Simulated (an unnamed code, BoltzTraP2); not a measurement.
# Band extrema and thermoelectric coefficients of NaLaS2, part 3 of 3

Aim: where do the bands of NaLaS2 have their extrema, how heavy are electrons and holes, and what Seebeck coefficient follows?

unnamed code; DFT LDA, scalar-relativistic, plane waves, PAW.

So far, gap on the ground-state mesh (eV): step 2 (a first look on a coarse mesh) 0.705; step 3 (relaxation, k-mesh 6×6×6) 0.549; step 4 (relaxing the structure, k-mesh 10×10×6) 0.544; step 5 (tight relaxation) 0.546; step 7 (curvature at the band edges) 0.546.

## 9. The same bands in BoltzTraP2

A public code on the same bands checks the own sums.

This step: DFT LDA, scalar-relativistic, plane waves, PAW; rigid bands, constant relaxation time (BoltzTraP2 26.3.1).

On the command line:

```console
$ btp2 -vv -n 2 interpolate -m 5 -e -0.1 -E 0.1 boltztrap.boltztrap
$ btp2 -vv -n 2 integrate interpolation.bt2 250:800:250
```

Numbers of over 12 decimals in the logs are rounded to 6 here.

Output:

```text
[... loader messages cut ...]
INFO    │ successfully loaded a VASP calculation
INFO    │ Fermi energy: 0.242876
INFO    │ Number of independent second-order linear response tensors: 2
INFO    │ Nvalence (before BANDANA) = 32.0
INFO    │ BANDANA output
INFO    │ 10 0.106198 0.165362 True
INFO    │ 11 0.111670 0.185727 True
INFO    │ 12 0.132980 0.186636 True
INFO    │ 13 0.151081 0.229657 True
INFO    │ 14 0.172005 0.229657 True
INFO    │ 15 0.177685 0.232838 True
INFO    │ 16 0.252915 0.349262 True
INFO    │ 17 0.293356 0.350120 True
INFO    │ 18 0.340296 0.356150 True
INFO    │ Nvalence (after BANDANA chops off low and high lying bands) = 12.0
INFO    │ there are 216 irreducible k points in the input
INFO    │ 1080 irreducible k points have been requested
INFO    │ 16 unique rotations
INFO    │ 17280 total k points in the sphere
INFO    │ 1312 irreducible k points have been generated
INFO    │ the interpolation took 0.145 s
INFO    │ about to save the results to <dir>
INFO    │ saving the results took 0.0539 s
INFO    │ successfully loaded a BT2 calculation
INFO    │ Fermi energy: 0.242876
INFO    │ sucessfully loaded interpolation.bt2
INFO    │ rebuilding the bands took 0.229 s
INFO    │ computing the DOS took 0.13 s
INFO    │ smoothing the DOS took 0.000506 s
INFO    │ Temperatures: [250. 500. 750.]
INFO    │ Fermi level from DFT: 0.242876
INFO    │ Refined Fermi level: 0.242698
INFO    │ Intrinsic chemical potential for each T: [0.2426982  0.2426982  0.24573659]
INFO    │ Chemical potentials: [0.12825836 0.12865366 0.12904897 0.12944427 0.12983957 0.13023487
INFO    │  ...
INFO    │ computing the FD moments took 0.124 s
INFO    │ trace output file: interpolation.trace
INFO    │ conductivity/seebeck output file: interpolation.condtens
INFO    │ Hall coefficient output file: interpolation.halltens
INFO    │ JSON output file: interpolation.btj
```

Wall time 3.3 s (2 threads of Arm Neoverse V2, shared host); peak memory 0.49 GiB.

Resolved: 1.6 or more steps of the interpolation mesh to the thermal or Fermi wavevector, and some 400 points in the thermal shell; interpolated between the rows of .condtens and .halltens to the stated doping; y agrees with x. Transport, by row:

```csv
T (K),"doping (cm^-3, + holes)",mu - E_VBM (eV),S x (uV/K),S z (uV/K),sigma/tau x (1/(Ω m s)),sigma/tau z (1/(Ω m s)),kappa_e/tau x (W/(m K s)),kappa_e/tau z (W/(m K s)),"R_H xyz, B along z (cm³/C)",resolved by the mesh
250,-1.00e21,0.953,-1.5,17.6,7.38e19,2.05e17,3.80e14,9.89e11,-0.00586,no
250,-3.00e20,0.7093,-54.8,10.4,2.29e19,2.40e17,1.41e14,1.35e12,-0.0216,no
250,-1.00e20,0.6249,-114.8,-50.4,8.56e18,1.97e17,4.13e13,7.99e11,-0.0612,no
250,-3.00e19,0.5738,-181.4,-139.2,2.58e18,8.57e16,1.39e13,2.88e11,-0.209,no
250,-1.00e19,0.5417,-267.3,-227.1,8.72e17,3.16e16,4.25e12,1.04e11,-0.622,no
250,-1.00e18,0.4877,-467.4,-420.7,8.43e16,3.30e15,3.85e11,1.10e10,-6.46,no
250,1.00e18,0.0943,689.3,669.5,1.11e16,8.67e16,5.74e10,4.70e11,1.86,no
250,1.00e19,0.0443,491.7,471.1,1.11e17,8.70e17,5.75e11,4.76e12,0.184,no
250,3.00e19,0.0197,398.3,376.8,3.36e17,2.62e18,1.71e12,1.45e13,0.0598,no
250,1.00e20,-0.009,298.2,277.1,1.14e18,8.63e18,5.65e12,5.02e13,0.0168,no
250,3.00e20,-0.0386,212.1,200.8,3.40e18,2.40e19,1.67e13,1.50e14,0.00496,no
250,1.00e21,-0.0804,129.7,147.7,1.07e19,7.15e19,5.31e13,4.09e14,0.00119,no
500,-1.00e21,0.9537,-27.7,17.1,6.92e19,1.87e17,8.07e14,2.17e12,-0.00624,yes
500,-3.00e20,0.7044,-90.7,-14.9,2.36e19,2.22e17,2.31e14,1.88e12,-0.0208,no
500,-1.00e20,0.6051,-168.9,-94.7,8.23e18,1.44e17,7.29e13,8.23e11,-0.062,no
500,-3.00e19,0.5346,-264.8,-191.6,2.50e18,5.63e16,2.17e13,4.11e11,-0.207,yes
500,-1.00e19,0.4816,-356.5,-255.1,8.38e17,2.07e16,7.28e12,5.93e11,-0.623,yes
500,-1.00e18,0.3824,-537.6,528.9,8.95e16,6.78e15,1.55e12,1.73e12,-5.8,yes
500,1.00e18,0.2585,289.9,774.6,1.63e16,8.08e16,4.47e12,8.01e11,-9.24,yes
500,1.00e19,0.1617,584.2,584,1.06e17,7.59e17,1.68e12,6.19e12,0.118,yes
500,3.00e19,0.114,497.2,489.8,3.16e17,2.27e18,3.22e12,1.85e13,0.0474,yes
500,1.00e20,0.0608,395.2,387.4,1.05e18,7.55e18,1.01e13,6.10e13,0.0144,yes
500,3.00e20,0.0099,303.3,296.1,3.13e18,2.24e19,3.01e13,1.78e14,0.00471,yes
500,1.00e21,-0.0538,207.8,199.8,1.02e19,7.30e19,1.01e14,5.52e14,0.00138,no
750,-1.00e21,0.9518,-46.4,17.4,6.86e19,1.85e17,1.14e15,3.31e12,-0.00625,yes
750,-3.00e20,0.6936,-120.6,-28.2,2.31e19,1.96e17,3.13e14,3.52e12,-0.0208,yes
750,-1.00e20,0.5758,-206.6,-37.5,7.99e18,1.18e17,1.00e14,8.87e12,-0.0622,yes
750,-3.00e19,0.4831,-302.8,311.7,2.48e18,7.96e16,3.60e13,1.85e13,-0.203,yes
750,-1.00e19,0.416,-367.6,641.2,9.58e17,1.26e17,2.86e13,1.38e13,-0.519,yes
750,-1.00e18,0.3584,-353.4,678.5,4.36e17,2.74e17,4.36e13,8.65e12,-1.05,no
750,1.00e18,0.3413,-311.2,666.8,3.58e17,3.53e17,5.13e13,8.10e12,-1.2,no
750,1.00e19,0.2872,6.4,608.3,2.53e17,8.05e17,6.98e13,9.78e12,-1.02,yes
750,3.00e19,0.2245,383.4,527.9,3.65e17,2.11e18,5.10e13,2.09e13,-0.157,yes
750,1.00e20,0.1469,431,426.5,1.04e18,6.88e18,2.98e13,6.58e13,0.00679,yes
750,3.00e20,0.0732,353.4,332.7,3.06e18,2.04e19,4.58e13,1.95e14,0.00457,yes
750,1.00e21,-0.0145,255.4,230.5,1.01e19,6.67e19,1.37e14,6.39e14,0.00146,yes
```

## 10. Summary of results

```yaml
gap: 0.546 eV, indirect
valence_band_maximum: M
conduction_band_minimum: Γ
electron_masses_m: 0.307, 0.307, 5.82
hole_masses_m: 0.199, 3.72, 3.72
seebeck_coefficient_at_300_k_n_type_1e19_cm_minus3_x_y_z: -292, -292, -244 µV/K
seebeck_coefficient_at_300_k_p_type_1e19_cm_minus3_x_y_z: 520, 520, 500 µV/K
```

**Reading.** NaLaS2 has an indirect gap of 0.55 eV at this level, from M to Γ, with conductivity masses of 0.45 mₑ (from the curvature) for electrons and 0.54 mₑ for holes. The conduction valley is strongly anisotropic: its heaviest mass is 19 times its lightest. At 1e20 cm⁻³ and 300 K the power factor over τ is larger for holes, by a factor of 4.1; equal relaxation times are assumed, which favours heavy bands. At low doping and high temperature, carriers excited across this gap cut the Seebeck coefficient and raise the Lorenz number. Between 1e17 and 1e18 cm⁻³ the Seebeck coefficient of holes falls by 196 µV/K, the (k/e) ln 10 = 198 µV/K a decade of a non-degenerate gas. At 300 K and 1e18 cm⁻³ the holes give a Lorenz number of 2.32e-8 V²/K², against 1.86e-8 for one parabolic band: non-parabolic or further bands raise it, and so does an edge that the interpolation resolves poorly, so the value is rough. Semilocal functionals usually give gaps that are too small, and light masses that are too light along with them. Spin–orbit coupling is left out, which can shift and split bands of the heavier elements.

[Launcher and loader lines and one remark on files are left out of these logs.]

[Logs are printed without paths, hosts, clocks, repeated set-up lines and the standing remarks that a program may print on its own settings, such as how far it seeks lower states.]

[Hosts, paths, dates, database ids (printed as entryN), source tags and the programs' standing remarks are cut or masked in the printed files.]
